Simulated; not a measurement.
# H_i (bond centre, by O) in Li2O (Fm-3m), charge −1, part 2 of 2

Wanted: the geometry of H_i (bond centre, by O) at charge −1 in Li2O (Fm-3m), and the states that it brings. We take a cell of 81 host atoms with 1 H put in.

Plane-wave PAW DFT, PBEsol; relaxation and single points of a defect supercell at fixed charge in a uniform background.

So far: Set-up; Geometry, PBEsol.

### 3. Single point

Level of this step: plane-wave PAW DFT, PBEsol; single point of a charged defect supercell on the structure relaxed with PBEsol; PAW set soft_1.

The relaxed structure is kept and the sampling changed to a 2×2×2 shifted mesh. This run also reports how far each state near the gap is spread.

The sampling is now a 2×2×2 shifted mesh.

qm1.point/input.yaml

```yaml
crystal:
  checkpoint: "../qm1.relax.run"
  host: checkpoint
total_charge: -1
basis:
  ecutwfc: 420
  xc_grid: 2
hamiltonian:
  xc: pbesol
  pseudopotentials: { kind: paw, paw: { folder: soft_1 }, xc_functional: pbe }
kpoints:
  mp_grid: { grid: [2, 2, 2], shift: [0.5, 0.5, 0.5] }
scf:
  occupations: { method: fermi_dirac, width: 0.01 }
  max_iter: 80
output:
  forces: true
  eigenvalues: true
  charged_corrections:
    epsilon: 2.94
    static_epsilon: 7.44
    defect_position: [0.625, 0.291667, 0.625]
  eigenstates: { localisation: true }
  populations: true
  band_densities: [{ bands: [v1, v1] }, { bands: [c1, c1] }]
  write_density: true
  write_potential: true
  volumetric_format: npy
  elf: true
checkpoint:
  read: "../qm1.relax.run"
  write: "../qm1.point.run"
  compress: false
  write_wavefunctions: false
  write_every: 100000
```

Launch:

```console
> dft run input.yaml --threads 4 --pin off --max-ram 7536MiB --backend cpu --events-out ev --progress --plain --runs-dir out
```

Numbers of over 12 decimals in the logs are rounded to 6 here.

The log of the run:

```text
[...]
crystal.checkpoint: the structure is that of <dir>, a `relax` run, at its step 17: its result, under pbesol at a charge of -1 e; 82 atoms read, 0 with a starting moment; crystal.structure_sha256 for this input is
[...]
Crystal: 82 atoms, lattice volume = 647.690 Å³
Basis set: ecut = 420 eV, 12627 PW (Γ), exchange–correlation on 144×144×144 points (8 copies of the dense FFT grid, shifted against one another)
Bands: 245, of which v1, the nominal top of the filled ones, is band 163 counted from 1 (162 counted from 0)
Symmetry: 1 space group operations
[...]
k-points: 4 of 8 (time reversal used)
[...]
SCF iter   6: F=-26195.473977 eV  HF=-26195.473977 eV  |F-HF|=3.29e-9  |Δ(HF+E_count)|=   2.20e-8  Δρ=9.54e-7  dr2=5.68e-9  ethr=3.07e-11  ⟨swp⟩=22.2  Hψ=7589  notcnv=0
SCF 1 converged in 6 iterations: F = -26195.473977 eV  dr2 = 5.68e-9
[...]
SCF converged after 6 iterations
Free energy (F): -26195.473977 eV
[...]
Internal energy: -26195.473977 eV  (E = F + TS)
E sigma→0 (E₀):  -26195.473977 eV
Fermi energy:    6.458599 eV
[...]
--- Forces (eV/Å), atoms counted from 1 ---
  atom   1  Li     0.01071680     0.00620100     0.00967443
  atom   2  Li    -0.00638426    -0.00629987    -0.01086248
  [... 28 atoms left out ...]
  atom  31  Li     0.00472305     0.00636561     0.02350896
  [... 2 atoms left out ...]
  atom  34  Li     0.00201623     0.00362515    -0.00359638
  [... 5 atoms left out ...]
  atom  40  Li    -0.00075452     0.00337680     0.00514228
  [... 3 atoms left out ...]
  atom  44  Li     0.00522207    -0.00826173    -0.00159239
  [... 13 atoms left out ...]
  atom  58  Li     0.00312327    -0.00040102     0.00389958
  [... 3 atoms left out ...]
  atom  62  Li    -0.00868639     0.00293505    -0.00291110
  [... 5 atoms left out ...]
  atom  68  Li    -0.00403422    -0.00483189    -0.00183704
  atom  69  O     -0.00116889    -0.00191577     0.00343436
  [... 2 atoms left out ...]
  atom  72  O     -0.00517923    -0.00633697    -0.00384582
  [... 9 atoms left out ...]
  atom  82  H      0.00883441     0.01140947    -0.00686631
  max |Σ_I F_I| component: 2.03e-6 eV/Å
--- Charged-cell corrections in eV (Makov–Payne, q = -1.000 e, ε = 2.940 of the electrons, 7.440 with the ions) ---
[...]
E_corr1          = +0.817507  (monopole, q²α_M/2εL)
  F Makov-Payne    = n/a  (the rows are of the electrons' constant alone; dft place-levels tells what screens the charge)
[...]
--- Band table (eV) ---
[...]
[... further k-points left out ...]
--- Löwdin populations: 82 sites ---
  site symbol       q [e]
     0     Li      2.2836
     1     Li      2.2836
  [... 28 atoms left out ...]
    30     Li      2.2924
  [... 2 atoms left out ...]
    33     Li      2.2924
  [... 5 atoms left out ...]
    39     Li      2.2836
  [... 3 atoms left out ...]
    43     Li      2.2924
  [... 13 atoms left out ...]
    57     Li      2.2836
  [... 3 atoms left out ...]
    61     Li      2.2924
  [... 5 atoms left out ...]
    67     Li      2.2836
    68      O      7.2697
  [... 2 atoms left out ...]
    71      O      7.2900
  [... 9 atoms left out ...]
    81      H      1.6529
  spilling = 0.013512 (of n_electrons = 326.000000)
--- Band densities, each state counted as filled ---
  window                                       electrons  max residual (eV)  cut levels
  bands: [v1, v1]                               2.000000             3.2e-9           0
  bands: [c1, c1]                               2.000000             6.3e-5           0
```

It took 22 s on 4 threads of Intel Xeon 6975P-C (Granite Rapids), shared host; peak memory 3.1 GiB; 84 s of CPU time.

Under PBEsol at a 2×2×2 shifted mesh the largest force component on this structure is 0.02 eV/Å.

From eigenstates.tsv, first k-point; energies on the run's zero. The participation number counts the atoms that a state is spread over, of 82; bands count from 0.

```csv
spin,band,energy (eV),occupation,participation,largest share on,share
both,157,2.715,2.00,32.4,O72,0.05
both,158,2.724,2.00,33.4,O72,0.04
both,159,2.724,2.00,33.3,O39,0.04
both,160,2.932,2.00,32.5,O30,0.05
both,161,2.932,2.00,32.5,O63,0.05
both,162,4.652,2.00,5.7,H82,0.38
both,163,8.429,0.00,73.2,Li22,0.02
both,164,8.550,0.00,76.2,Li5,0.02
both,165,8.550,0.00,76.2,Li37,0.02
both,166,8.732,0.00,74.0,Li22,0.02
both,167,9.082,0.00,78.2,Li43,0.02
```

Under PBEsol at the first k-point of a 2×2×2 shifted mesh, the highest filled state is spread over 6 of 82 atoms, and the lowest empty one, 3.78 eV above it, is spread over 73 of 82 atoms.

Löwdin populations of the atoms near the centre, and their excess over far atoms of the same element, which can also hold differences between inequivalent host sites (the log counts sites from 0):

```csv
atom,distance from the centre (Å),electrons,excess
Li31,0.97,2.292,0.008
O72,1.08,7.290,0.013
Li62,1.83,2.292,0.008
Li44,1.84,2.292,0.008
H82,1.87,1.653,-
Li68,1.92,2.284,-0.001
Li34,2.42,2.292,0.008
Li58,2.50,2.284,-0.001
```

Smooth density of the highest filled band in the ac plane at fractional y = 0.292, through the centre, with atoms of Li and O within 0.45 Å of it.

Ten steps, logarithmic in the rise over the least value, from '0' (0.00 Å⁻³) to '9' (0.15 Å⁻³), each cell a mean:
```
121101125886311101210000000
011000201343111200110000000
000001201334431121000000000
000001101456664101100000000
000001121257875312110000000
111000135436776335420001111
111111137863566348851111111
121111226995244338971211112
111111232576312115762321111
101100123223210012331222100
000000112211111221111122100
000000001110011101100111100
000000001110000000000011110
100000011111000011100001111
100000011211100012210001112
111000011111100001210000111
121100011211000000000000000
111100001111100000011000000
011111111111100000011100000
000111222111000000000000000
000011233211000000000000000
000001122210000000010000100
110000124531100011111000110
221001147985211012210000010
```
Columns run along a (9.7 Å), rows up along c (9.7 Å). Atoms in or near the plane, at fractional coordinates: Li at (0.25, 0.25), Li at (0.25, 0.58), Li at (0.26, 0.91), O at (0.00, 0.00), O at (0.00, 0.33), O at (0.00, 0.66), Li at (0.58, 0.25), Li at (0.58, 0.59), Li at (0.58, 0.91), O at (0.32, 0.01), O at (0.33, 0.33), O at (0.32, 0.65), Li at (0.92, 0.25), Li at (0.92, 0.58) and more.

Smooth density of the lowest empty band in the ac plane at fractional y = 0.292, through the centre, with atoms of Li and O within 0.45 Å of it.

Ten steps, logarithmic in the rise over the least value, from '_' (0.02 × 1e-2 Å⁻³) to '@' (1.12 × 1e-2 Å⁻³), each cell a mean:
```
%%##++--++++++--==%%%%**::==++++====##%%**::++**++--++
++**++==++==++==::--++==::--==++====++++++====++**====
****##****++++**==::__..::--++**++++******************
**####%%####++====--::..::--======++**##########**==++
++##%%%%%%##**==::::....::::----::--++##%%%%%%##**==--
--++####%%##**----==::__........--====++##%%%%##++----
%%**++**####**==##%%**::__::....++%%%%++++######++==##
@@%%====****++==##@@@@++..::--..==%%@@%%==++****++--##
####==..==++==--==##%%++::--====::==####==--==++==::==
++++++++====++----======--==++**==--========----++====
##########****++++++********++++++++********++++++****
##%%%%%%%%##**====**##########++==++**########**====**
**%%@@@@@@%%##==--++**##%%%%##**====**####%%##**++--==
==**%%@@@@%%##==----++##%%%%##**==--==**########++----
##++**%%%%%%##++**##**++**####****####****####**++++##
@@%%++**####**++##@@%%====**##**++%%@@%%**++****++==%%
%%%%++--++****====##%%++::==**++==++%%%%++::++++++--==
==++==----==**==----====--==++**======++======++**++--
++++++++++==++++==++++**********++++****************++
**########**==--==**##########**==++####%%%%%%##**==++
**####%%####++==--++####%%%%##**====**##%%%%%%##**====
++**##%%%%##**==--==++##%%%%##**======**##%%%%%%**====
%%****######**==**##++++######****%%%%**++##%%##**++##
@@%%++++****++==##@@%%==++**##**++%%@@@@++++####**==%%
```
Columns run along a (9.7 Å), rows up along c (9.7 Å). Atoms in or near the plane, at fractional coordinates: Li at (0.25, 0.25), Li at (0.25, 0.58), Li at (0.26, 0.91), O at (0.00, 0.00), O at (0.00, 0.33), O at (0.00, 0.66), Li at (0.58, 0.25), Li at (0.58, 0.59), Li at (0.58, 0.91), O at (0.32, 0.01), O at (0.33, 0.33), O at (0.32, 0.65), Li at (0.92, 0.25), Li at (0.92, 0.58) and more.

Electrostatic potential energy in the ac plane at fractional y = 0.292, through the centre, with atoms of Li and O within 0.45 Å of it. With pseudopotentials it is smooth inside the atoms' cores, unlike the true potential.

Ten even steps from '0' (-28 eV) to '9' (7 eV), each cell a mean:
```
215997788648987797315986788
989985248999973269989983248
999996215999984127999985126
999998646899998547999998656
999999998999999989999999999
899999999999999999999999998
159999984489999996369999982
006999982029998995006999982
315986786228985688424986687
989983258889973158988983248
999995126999996237999995126
999998657999998767999998656
999999999999999999999999999
899999998899999998899999997
159999982159999982159999982
006999982007999982006999982
315986787315986687315986687
989983258989983148989983248
999995126999985126999985126
999998657999998657899998656
999999999999999999999999999
899999997899999998899999998
169999972169999982159999981
007999994018999992006999982
```
Columns run along a (9.7 Å; values clipped at the 3rd and 97th percentile), rows up along c (9.7 Å). Atoms in or near the plane, at fractional coordinates: Li at (0.25, 0.25), Li at (0.25, 0.58), Li at (0.26, 0.91), O at (0.00, 0.00), O at (0.00, 0.33), O at (0.00, 0.66), Li at (0.58, 0.25), Li at (0.58, 0.59), Li at (0.58, 0.91), O at (0.32, 0.01), O at (0.33, 0.33), O at (0.32, 0.65), Li at (0.92, 0.25), Li at (0.92, 0.58) and more.

From the caveats of place-levels on the PBEsol run of this state at a 2×2×2 shifted mesh, each cut to its opening words:

- charge −1: the far atoms show a dipole or second moment of the defect's charge, for which the correction takes or leaves out 0.203 eV: further moments aren't read, and [...]

### 4. Summary of results

| Item | Value |
| --- | --- |
| charge | −1 |
| total moment | none, the run has no spin polarisation |
| energy gained in the first finished relaxation of this state as set up | 9.18 eV, from the start as set up |
| largest displacement from the places given at the start | 1.87 Å |
| neighbours of H82 | Li 1.89, Li 1.89, Li 1.89, Li 1.89, Li 1.90, Li 1.90, Li 1.90, Li 1.91 Å |
| correction by place-levels, image charge and alignment (PBEsol) | 0.23 eV |
| highest filled state at the first k-point | spread over 6 of 82 atoms |
| lowest empty state at the first k-point | 3.78 eV above it, spread over 73 of 82 atoms |

What this shows: At charge −1 the cell relaxes by 9.18 eV from its start (a figure that depends in part on that start) in its first finished relaxation; after the last one (PBEsol) atoms stand up to 1.87 Å from the places given at the start; at the first k-point the highest filled state is spread over 6 of 82 atoms and the lowest empty one lies 3.78 eV above it. place-levels (PBEsol) holds charge −1 at 0 μB, and puts (0/−1) at 2.12 eV (no change of the lowest state) above the valence top, with a gap of 4.88 eV. The energy fell by 9.185 eV from the randomly displaced start; against the sites as typed, H82 ends farthest off, by 1.87 Å, once the mean shift is taken out. H82 ends 1.87 Å from where it was put, so the defect's name tells the start alone. Against a neutral run at the same places, place-levels reads the difference in charge as narrow (1.25 Å where it is widest against the cell, wide from 1.37 Å); the carrier so read can be that of either run. What this leaves open: PBEsol makes the gap too small and tends to spread out bound carriers.

[Logs are printed without paths, hosts, clocks, repeated set-up lines and the standing remarks that a program may print on its own settings, such as how far it seeks lower states.]

[Hosts, paths, dates, database ids (printed as entryN), source tags and the programs' standing remarks are cut or masked in the printed files.]

[A defect's name tells the site on which it was built; relaxed atoms can leave that site.]

[For some hosts the program warned that the k-mesh of the response run may be too coarse for force constants and the static dielectric constant; such warnings are not shown here.]
